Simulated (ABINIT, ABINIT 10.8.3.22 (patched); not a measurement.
## Ca2FeH6 (Fm-3m): one start, several treatments of the self-energy

Aim: compare treatments of exchange, screening and correlation for the gap of Ca2FeH6 (Fm-3m).

Method: LDA and many-body steps on it, plane waves, in ABINIT 10.8.3.22 (patched build).

**1. The structure**

Symmetry: Fm-3m, No. 225, cubic system. Conventional cell: a = 6.992 Å, b = 6.992 Å, c = 6.992 Å, α = 90.00°, β = 90.00°, γ = 90.00°. Nearest to Ca lie 12 H at 2.48 Å. Nearest to Fe lie 6 H at 1.59 Å. Nearest to H lie 1 Fe at 1.59 Å and 4 H at 2.25 Å and 4 Ca at 2.48 Å. Farther neighbours are not listed.

As a file:

```cif
data_structure
_symmetry_space_group_name_H-M 'Fm-3m'
_symmetry_Int_Tables_number 225
_cell_length_a 6.9922
_cell_length_b 6.9922
_cell_length_c 6.9922
_cell_angle_alpha 90.000
_cell_angle_beta 90.000
_cell_angle_gamma 90.000
_cell_volume 341.85
loop_
_atom_site_label
_atom_site_type_symbol
_atom_site_symmetry_multiplicity
_atom_site_Wyckoff_symbol
_atom_site_fract_x
_atom_site_fract_y
_atom_site_fract_z
_atom_site_occupancy
Ca1 Ca 8 c 0.25000 0.75000 0.75000 1
Fe1 Fe 4 a 0.00000 0.00000 0.00000 1
H1 H 24 e 0.22803 0.00000 0.00000 1
```

The cell and positions are those that the Materials Project relaxed with its own functionals (PBE, PBE+U or r2SCAN), kept fixed.

**2. Empty states on the mesh, 2×2×2 mesh, 173 bands**

This step: ABINIT 10.8.3.22 (patched build); DFT, LDA, plane waves, norm-conserving pseudopotentials.

The sums over transitions need many empty states on a uniform mesh; this step solves for them.

Input file run.abi:

```
acell 3*1.0 Angstrom
rprim 
  0.000000000000 3.496077550000 3.496077550000
  3.496077550000 0.000000000000 3.496077550000
  3.496077550000 3.496077550000 0.000000000000
ntypat 3
znucl 20 26 1
natom 9
typat 1 1 2 3 3 3 3 3 3
xred 
  0.250000000000 0.250000000000 0.250000000000
  0.750000000000 0.750000000000 0.750000000000
  0.000000000000 0.000000000000 0.000000000000
  0.771967350000 0.228032650000 0.228032650000
  0.228032650000 0.771967350000 0.771967350000
  0.228032650000 0.771967350000 0.228032650000
  0.771967350000 0.228032650000 0.771967350000
  0.228032650000 0.228032650000 0.771967350000
  0.771967350000 0.771967350000 0.228032650000
pp_dirpath "pseudos"
pseudos "Ca.upf, Fe.upf, H.upf"
ecut 39
ngkpt 2 2 2
nshiftk 1
shiftk 0 0 0
kptopt 1
chksymbreak 0
iscf -2
irdden 1
istwfk *1
nband 173
nbdbuf 14
tolwfr 1e-09
nstep 60
prtvol 0
indata_prefix "in"
outdata_prefix "out"
tmpdata_prefix "tmp"
```

Run with:

```sh
$ abinit run.abi > log
```

Numbers of over 12 decimals in the logs are rounded to 6 here.

What it wrote:

```text
.Version 10.8.3.22 of ABINIT. v10.8.2 released Aug 2026.

 Symmetries : space group Fm -3 m (#225); Bravais cF (face-center cubic)
[... echo of the input left out ...]
== DATASET  1 ==================================================================
-   mpi_nproc: 1, omp_nthreads: -1 (-1 if OMP is not activated)

--- !DatasetInfo
iteration_state: {dtset: 1, }
dimensions: {natom: 9, nkpt: 3, mband: 173, nsppol: 1, nspinor: 1, nspden: 1, mpw: 6754, }
cutoff_energies: {ecut:  39.0, pawecutdg:  -1.0, }
[...]
2.60801    2.60801    2.67302    2.67302    2.67302    2.68606    2.68618    2.68618
   2.76278    2.78285    2.78285    2.78285    2.78933    2.83118    2.83118    2.83179
   2.84160    2.84160    2.84382    2.85719    2.85720
 prteigrs : prtvol=0 or 1, do not print more k-points.

== END DATASET(S) ==============================================================
================================================================================

 -outvars: echo values of variables after computation  --------
            nband         173
             nkpt           3
          spgroup         225
 [... the other variables as echoed above ...]

 Calculation completed.
```

Wall time 2.1 min (1 MPI rank of Arm Neoverse V1, shared host); peak memory 0.13 GiB.

This step gave:

```yaml
gap: 1.215 eV
k_of_the_valence_top: 0.5, 0.5, 0
k_of_the_conduction_bottom: 0.5, 0.5, 0
least_direct_gap: 1.215 eV
k_points_computed: 3
lowest_point_of_the_top_converged_band_above_the_valence_top: 68.3128 eV
```

On this mesh the gap is 1.215 eV.

The density comes from a self-consistent run that is not shown.

**3. Screening, 2×2×2 mesh, 77 bands, screening to 114.3 eV**

The RPA dielectric matrix is built and inverted for each q.

This step: RPA screening on LDA, plane waves, norm-conserving pseudopotentials.

Edit run.abi of step 2 so:

```diff
@@ -27,10 +27,11 @@
 chksymbreak 0
-iscf -2
-irdden 1
 istwfk *1
-nband 173
-nbdbuf 14
-tolwfr 1e-09
-nstep 60
-prtvol 0
+occopt 1
+irdwfk 1
+optdriver 3
+nband 77
+ecuteps 4.2
+inclvkb 2
+awtr 1
+symchi 1
 indata_prefix "in"
```

Run with:

```sh
$ abinit run.abi > log
```

What it wrote:

```text
.Version 10.8.3.22 of ABINIT. v10.8.2 released Aug 2026.

 Symmetries : space group Fm -3 m (#225); Bravais cF (face-center cubic)
[... echo of the input left out ...]
== DATASET  1 ==================================================================
-   mpi_nproc: 1, omp_nthreads: -1 (-1 if OMP is not activated)

--- !DatasetInfo
iteration_state: {dtset: 1, }
dimensions: {natom: 9, nkpt: 3, mband: 77, nsppol: 1, nspinor: 1, nspden: 1, mpw: 6754, }
cutoff_energies: {ecut:  39.0, pawecutdg:  -1.0, }
electrons: {nelect:   4.20000000E+01, charge:   0.00000000E+00, occopt:   1.00000000E+00, tsmear:   1.00000000E-02, }

 SCREENING: Calculation of the susceptibility and dielectric matrices

 Based on a program developped by R.W. Godby, V. Olevano, G. Onida, and L. Reining.
 Incorporated in ABINIT by V. Olevano, G.-M. Rignanese, and M. Torrent.
.Using double precision arithmetic ; gwpc =  8

[... cell and pseudopotentials left out ...]
--------------------------------------------------------------------------------

 ==== K-mesh for the wavefunctions ====
 Number of points in the irreducible wedge :     3
[... list of points left out ...]
 Together with 48 symmetry operations and time-reversal symmetry
 yields     8 points in the full Brillouin Zone.

 ==== Q-mesh for the screening function ====
 Number of points in the irreducible wedge :     3
[... list of points left out ...]
 Together with 48 symmetry operations and time-reversal symmetry
 yields     8 points in the full Brillouin Zone.

 setmesh: FFT mesh size selected  =    36x   36x   36
          total number of points  =        46656

 vcoul_init : cutoff-mode = AUXILIARY_FUNCTION
 q-points for optical limit:   1
     1)      0.000010    0.000020    0.000030

- screening: taking advantage of time-reversal symmetry
- Maximum band index for partially occupied states nbvw = 21
- Remaining bands to be divided among processors   nbcw = 56
- Number of bands treated by each node ~56

 Number of electrons calculated from density =   42.0000; Expected =   42.0000
 average of density, n =  0.072825
 r_s =    1.4855
 omega_plasma =   26.0313 [eV]

 calculating chi0 at frequencies [eV] :
  1    0.000000E+00    0.000000E+00
  2    0.000000E+00    2.603127E+01

--------------------------------------------------------------------------------
  q-point number  1        q = ( 0.000000, 0.000000, 0.000000) [r.l.u.]
--------------------------------------------------------------------------------
[... chi0 elements left out ...]
 For q-point:  0.000010 0.000020 0.000030
  dielectric constant =   5.0480
  dielectric constant without local fields =   5.9171

  Average fulfillment of the sum rule on Im[epsilon] for q-point    1 :     44.52  [%]
[... wings left out ...]
  q-point number  2        q = ( 0.500000, 0.000000, 0.000000) [r.l.u.]
--------------------------------------------------------------------------------
[... chi0 elements left out ...]
  Average fulfillment of the sum rule on Im[epsilon] for q-point    2 :     51.26  [%]

 [... 1 further q-points ...]
```

The job ended after 27 s (1 MPI rank; peak memory 0.33 GiB).

This step gave:

```
ε∞ with local fields, on this mesh, along the program's q direction : 5.048
the same without local fields                                       : 5.917
plasma frequency                                                    : 26.03 eV
plane waves in the screening matrix                                 : 259
```

Local fields lower ε∞ by 15 %. On a Γ-centred mesh this coarse the value itself is usually too large, while a short band sum pulls it down.

**4. G0W0, Godby-Needs plasmon pole**

The self-energy is evaluated for the states that the input lists, and the levels follow from it, in one-shot runs by the linearised quasiparticle equation.

This step: G0W0 on LDA, plane waves, norm-conserving pseudopotentials.

Edit run.abi of step 3 so:

```diff
@@ -30,8 +30,17 @@
 irdwfk 1
-optdriver 3
+optdriver 4
 nband 77
+gwcalctyp 0
+ecutsigx 39
+symsigma 1
+nkptgw 2
+kptgw 
+  0.5000000000 0.5000000000 0.0000000000
+  0.0000000000 0.0000000000 0.0000000000
+bdgw 
+  20 23
+  19 23
 ecuteps 4.2
-inclvkb 2
-awtr 1
-symchi 1
+irdscr 1
+ppmodel 1
 indata_prefix "in"
```

Run with:

```sh
$ abinit run.abi > log
```

What it wrote:

```text
.Version 10.8.3.22 of ABINIT. v10.8.2 released Aug 2026.

 Symmetries : space group Fm -3 m (#225); Bravais cF (face-center cubic)
[... echo of the input left out ...]
== DATASET  1 ==================================================================
-   mpi_nproc: 1, omp_nthreads: -1 (-1 if OMP is not activated)

--- !DatasetInfo
iteration_state: {dtset: 1, }
dimensions: {natom: 9, nkpt: 3, mband: 77, nsppol: 1, nspinor: 1, nspden: 1, mpw: 6754, }
cutoff_energies: {ecut:  39.0, pawecutdg:  -1.0, }
electrons: {nelect:   4.20000000E+01, charge:   0.00000000E+00, occopt:   1.00000000E+00, tsmear:   1.00000000E-02, }

 SIGMA: Calculation of the GW corrections

 Based on a program developped by R.W. Godby, V. Olevano, G. Onida, and L. Reining.
 Incorporated in ABINIT by V. Olevano, G.-M. Rignanese, and M. Torrent.
.Using double precision arithmetic ; gwpc =  8

[... cell and pseudopotentials left out ...]
--------------------------------------------------------------------------------

 ==== K-mesh for the wavefunctions ====
 Number of points in the irreducible wedge :     3
[... list of points left out ...]
 Together with 48 symmetry operations and time-reversal symmetry
 yields     8 points in the full Brillouin Zone.

 ==== Q-mesh for screening function ====
 Number of points in the irreducible wedge :     3
[... list of points left out ...]
 Together with 48 symmetry operations and time-reversal symmetry
 yields     8 points in the full Brillouin Zone.

 vcoul_init : cutoff-mode = AUXILIARY_FUNCTION
 q-points for optical limit:   1
     1)      0.000010    0.000020    0.000030
 setmesh: FFT mesh size selected  =    54x   54x   54
          total number of points  =       157464

 Number of electrons calculated from density =   42.0000; Expected =   42.0000
 average of density, n =  0.072825
 r_s =    1.4855
 omega_plasma =   26.0313 [eV]

 === KS Band Gaps ===
  >>>> For spin  1
   Minimum direct gap =   1.2148 [eV], located at k-point      :   0.5000  0.5000  0.0000
   Fundamental gap    =   1.2148 [eV], Top of valence bands at :   0.5000  0.5000  0.0000
                                       Bottom of conduction at :   0.5000  0.5000  0.0000
 SIGMA fundamental parameters:
 PLASMON POLE MODEL  1
 number of plane-waves for SigmaX                 6735
 number of plane-waves for SigmaC and W            259
 number of plane-waves for wavefunctions          6735
 number of bands                                    77
 number of independent spin polarizations            1
 number of spinorial components                      1
 number of k-points in IBZ                           3
 number of q-points in IBZ                           3
 number of symmetry operations                      48
 number of k-points in BZ                            8
 number of q-points in BZ                            8
 number of frequencies for dSigma/dE                 9
 frequency step for dSigma/dE [eV]                0.25
 number of omega for Sigma on real axis              0
 max omega for Sigma on real axis  [eV]           0.00
 zcut for avoiding poles [eV]                     0.10

 EPSILON^-1 parameters (SCR file):
 dimension of the eps^-1 matrix on file            259
 dimension of the eps^-1 matrix used               259
 number of plane-waves for wavefunctions          6735
 number of bands                                    77
 number of q-points in IBZ                           3
 number of frequencies                               2
 number of real frequencies                          1
 number of imag frequencies                          1

 matrix elements of self-energy operator (all in [eV])

 Perturbative Calculation

--- !SelfEnergy_ee
iteration_state: {dtset: 1, }
kpoint     : [   0.500,    0.500,    0.000, ]
spin       : 1
KS_gap     :    1.215
QP_gap     :    2.328
Delta_QP_KS:    1.113
data: !SigmaeeData |
     Band     E0 <VxcDFT>   SigX SigC(E0)      Z dSigC/dE  Sig(E)    E-E0       E
       20   4.782 -24.523 -29.139   5.674   0.720  -0.389 -23.761   0.762   5.543
       21   4.782 -24.523 -29.139   5.674   0.720  -0.389 -23.761   0.762   5.543
       22   5.997 -20.625 -14.561  -3.625   0.769  -0.301 -18.750   1.875   7.872
       23   7.631 -12.800  -6.297  -3.877   0.822  -0.217 -10.642   2.158   9.789

--- !SelfEnergy_ee
iteration_state: {dtset: 1, }
kpoint     : [   0.000,    0.000,    0.000, ]
spin       : 1
KS_gap     :    2.759
QP_gap     :    4.207
Delta_QP_KS:    1.448
data: !SigmaeeData |
     Band     E0 <VxcDFT>   SigX SigC(E0)      Z dSigC/dE  Sig(E)    E-E0       E
       19   4.716 -24.137 -28.835   5.660   0.720  -0.389 -23.445   0.693   5.409
       20   4.716 -24.137 -28.835   5.660   0.720  -0.389 -23.445   0.693   5.409
       21   4.716 -24.137 -28.835   5.660   0.720  -0.389 -23.445   0.693   5.409
       22   7.475 -19.325 -12.293  -4.263   0.773  -0.294 -17.184   2.141   9.616
       23   7.475 -19.325 -12.293  -4.263   0.773  -0.294 -17.184   2.141   9.616

== END DATASET(S) ==============================================================
================================================================================

 -outvars: echo values of variables after computation  --------
           etotal      0.0000000000E+00
            nband          77
             nkpt           3
          spgroup         225
 [... the other variables as echoed above ...]

 Calculation completed.
```

Elapsed: 13 s, on 1 MPI rank; peak memory 0.34 GiB.

This step gave:

* G0W0 gap on the points computed: 2.329 eV
* starting gap on the mesh: 1.215 eV
* k of the valence top: 0.5, 0.5, 0
* k of the conduction bottom: 0.5, 0.5, 0
* Z at the valence top: 0.72
* Z at the conduction bottom: 0.769
* least direct G0W0 gap on the computed points: 2.329 eV

The gap on the mesh goes from 1.21 eV to 2.33 eV, a correction of +1.11 eV.

**5. G0W0, Hybertsen-Louie plasmon pole**

Edit run.abi of step 4 so:

```diff
@@ -44,3 +44,3 @@
 irdscr 1
-ppmodel 1
+ppmodel 2
 indata_prefix "in"
```

Run with:

```sh
$ abinit run.abi > log
```

What it wrote:

```text
.Version 10.8.3.22 of ABINIT. v10.8.2 released Aug 2026.

 Symmetries : space group Fm -3 m (#225); Bravais cF (face-center cubic)
[... echo of the input left out ...]
== DATASET  1 ==================================================================
-   mpi_nproc: 1, omp_nthreads: -1 (-1 if OMP is not activated)

--- !DatasetInfo
iteration_state: {dtset: 1, }
dimensions: {natom: 9, nkpt: 3, mband: 77, nsppol: 1, nspinor: 1, nspden: 1, mpw: 6754, }
cutoff_energies: {ecut:  39.0, pawecutdg:  -1.0, }
electrons: {nelect:   4.20000000E+01, charge:   0.00000000E+00, occopt:   1.00000000E+00, tsmear:   1.00000000E-02, }

 SIGMA: Calculation of the GW corrections

 Based on a program developped by R.W. Godby, V. Olevano, G. Onida, and L. Reining.
 Incorporated in ABINIT by V. Olevano, G.-M. Rignanese, and M. Torrent.
.Using double precision arithmetic ; gwpc =  8

[... cell and pseudopotentials left out ...]
--------------------------------------------------------------------------------

 ==== K-mesh for the wavefunctions ====
 Number of points in the irreducible wedge :     3
[... list of points left out ...]
 Together with 48 symmetry operations and time-reversal symmetry
 yields     8 points in the full Brillouin Zone.

 ==== Q-mesh for screening function ====
 Number of points in the irreducible wedge :     3
[... list of points left out ...]
 Together with 48 symmetry operations and time-reversal symmetry
 yields     8 points in the full Brillouin Zone.

 vcoul_init : cutoff-mode = AUXILIARY_FUNCTION
 q-points for optical limit:   1
     1)      0.000010    0.000020    0.000030
 setmesh: FFT mesh size selected  =    54x   54x   54
          total number of points  =       157464

 Number of electrons calculated from density =   42.0000; Expected =   42.0000
[...]
number of omega for Sigma on real axis              0
 max omega for Sigma on real axis  [eV]           0.00
 zcut for avoiding poles [eV]                     0.10

 EPSILON^-1 parameters (SCR file):
 dimension of the eps^-1 matrix on file            259
 dimension of the eps^-1 matrix used               259
 number of plane-waves for wavefunctions          6735
 number of bands                                    77
 number of q-points in IBZ                           3
 number of frequencies                               2
 number of real frequencies                          1
 number of imag frequencies                          1

 matrix elements of self-energy operator (all in [eV])

 Perturbative Calculation

--- !SelfEnergy_ee
iteration_state: {dtset: 1, }
kpoint     : [   0.500,    0.500,    0.000, ]
spin       : 1
KS_gap     :    1.215
QP_gap     :    3.330
Delta_QP_KS:    2.115
data: !SigmaeeData |
     Band     E0 <VxcDFT>   SigX SigC(E0)      Z dSigC/dE  Sig(E)    E-E0       E
       20   4.782 -24.523 -29.139   5.085   0.850  -0.177 -24.124   0.399   5.181
       21   4.782 -24.523 -29.139   5.085   0.850  -0.177 -24.124   0.399   5.181
       22   5.997 -20.625 -14.561  -3.147   0.862  -0.160 -18.112   2.513   8.510
[...]
--- !SelfEnergy_ee
iteration_state: {dtset: 1, }
kpoint     : [   0.000,    0.000,    0.000, ]
spin       : 1
KS_gap     :    2.759
QP_gap     :    5.183
Delta_QP_KS:    2.424
data: !SigmaeeData |
     Band     E0 <VxcDFT>   SigX SigC(E0)      Z dSigC/dE  Sig(E)    E-E0       E
[...]
22   7.475 -19.325 -12.293  -3.853   0.862  -0.161 -16.586   2.739  10.214
       23   7.475 -19.325 -12.293  -3.853   0.862  -0.161 -16.586   2.739  10.214

== END DATASET(S) ==============================================================
================================================================================

 -outvars: echo values of variables after computation  --------
           etotal      0.0000000000E+00
            nband          77
             nkpt           3
          spgroup         225
 [... the other variables as echoed above ...]

 Calculation completed.
```

Elapsed: 13 s, on 1 MPI rank; peak memory 0.34 GiB.

Numbers from this step:

* G0W0 gap on the points computed: 3.329 eV
* starting gap on the mesh: 1.215 eV
* k of the valence top: 0.5, 0.5, 0
* k of the conduction bottom: 0.5, 0.5, 0
* Z at the valence top: 0.85
* Z at the conduction bottom: 0.862
* least direct G0W0 gap on the computed points: 3.329 eV

Against G0W0 in ABINIT (2×2×2 mesh, 77 bands, screening to 114.3 eV, Godby-Needs plasmon pole), the gap moves by +1.000 eV.

**6. G0W0, von der Linden-Horsch plasmon pole**

Edit run.abi of step 5 so:

```diff
@@ -44,3 +44,3 @@
 irdscr 1
-ppmodel 2
+ppmodel 3
 indata_prefix "in"
```

Run with:

```sh
$ abinit run.abi > log
```

What it wrote:

```text
.Version 10.8.3.22 of ABINIT. v10.8.2 released Aug 2026.

 Symmetries : space group Fm -3 m (#225); Bravais cF (face-center cubic)
[... echo of the input left out ...]
== DATASET  1 ==================================================================
-   mpi_nproc: 1, omp_nthreads: -1 (-1 if OMP is not activated)

--- !DatasetInfo
iteration_state: {dtset: 1, }
dimensions: {natom: 9, nkpt: 3, mband: 77, nsppol: 1, nspinor: 1, nspden: 1, mpw: 6754, }
cutoff_energies: {ecut:  39.0, pawecutdg:  -1.0, }
[...]
Band     E0 <VxcDFT>   SigX SigC(E0)      Z dSigC/dE  Sig(E)    E-E0       E
[...]
22   7.475 -19.325 -12.293  -4.268   0.861  -0.161 -16.945   2.380   9.855
       23   7.475 -19.325 -12.293  -4.268   0.861  -0.161 -16.945   2.380   9.855

== END DATASET(S) ==============================================================
================================================================================

 -outvars: echo values of variables after computation  --------
           etotal      0.0000000000E+00
            nband          77
             nkpt           3
          spgroup         225
 [... the other variables as echoed above ...]

 Calculation completed.
```

Elapsed: 8.2 s, on 1 MPI rank; peak memory 0.34 GiB.

This step gave:

- G0W0 gap on the points computed: 2.448 eV
- starting gap on the mesh: 1.215 eV
- k of the valence top: 0.5, 0.5, 0
- k of the conduction bottom: 0.5, 0.5, 0
- least direct G0W0 gap on the computed points: 2.448 eV

Against G0W0 in ABINIT (2×2×2 mesh, 77 bands, screening to 114.3 eV, Godby-Needs plasmon pole), the gap moves by +0.119 eV.

(Continued in part 2 of 2.)

[Paths, hosts, dates, memory and timing lines, banners, echoed tables and standing remarks are left out of the program output.]

[Logs are printed without paths, hosts, clocks, repeated set-up lines and the standing remarks that a program may print on its own settings, such as how far it seeks lower states.]

[Runs of the session that timed out or met a known fault of the program may be left out.]

[Hosts, paths, dates, database ids (printed as entryN), source tags and the programs' standing remarks are cut or masked in the printed files.]

[G0W0 gaps are taken among the corrected bands and points alone; a level outside them can change the order at an edge.]

[Where the unnamed code stands beside ABINIT at settings called matched, ABINIT's density can come from a denser mesh and the files from another edition; pairs whose starting gaps differed by over 0.03 eV were left out, so agreement reads better than it is.]
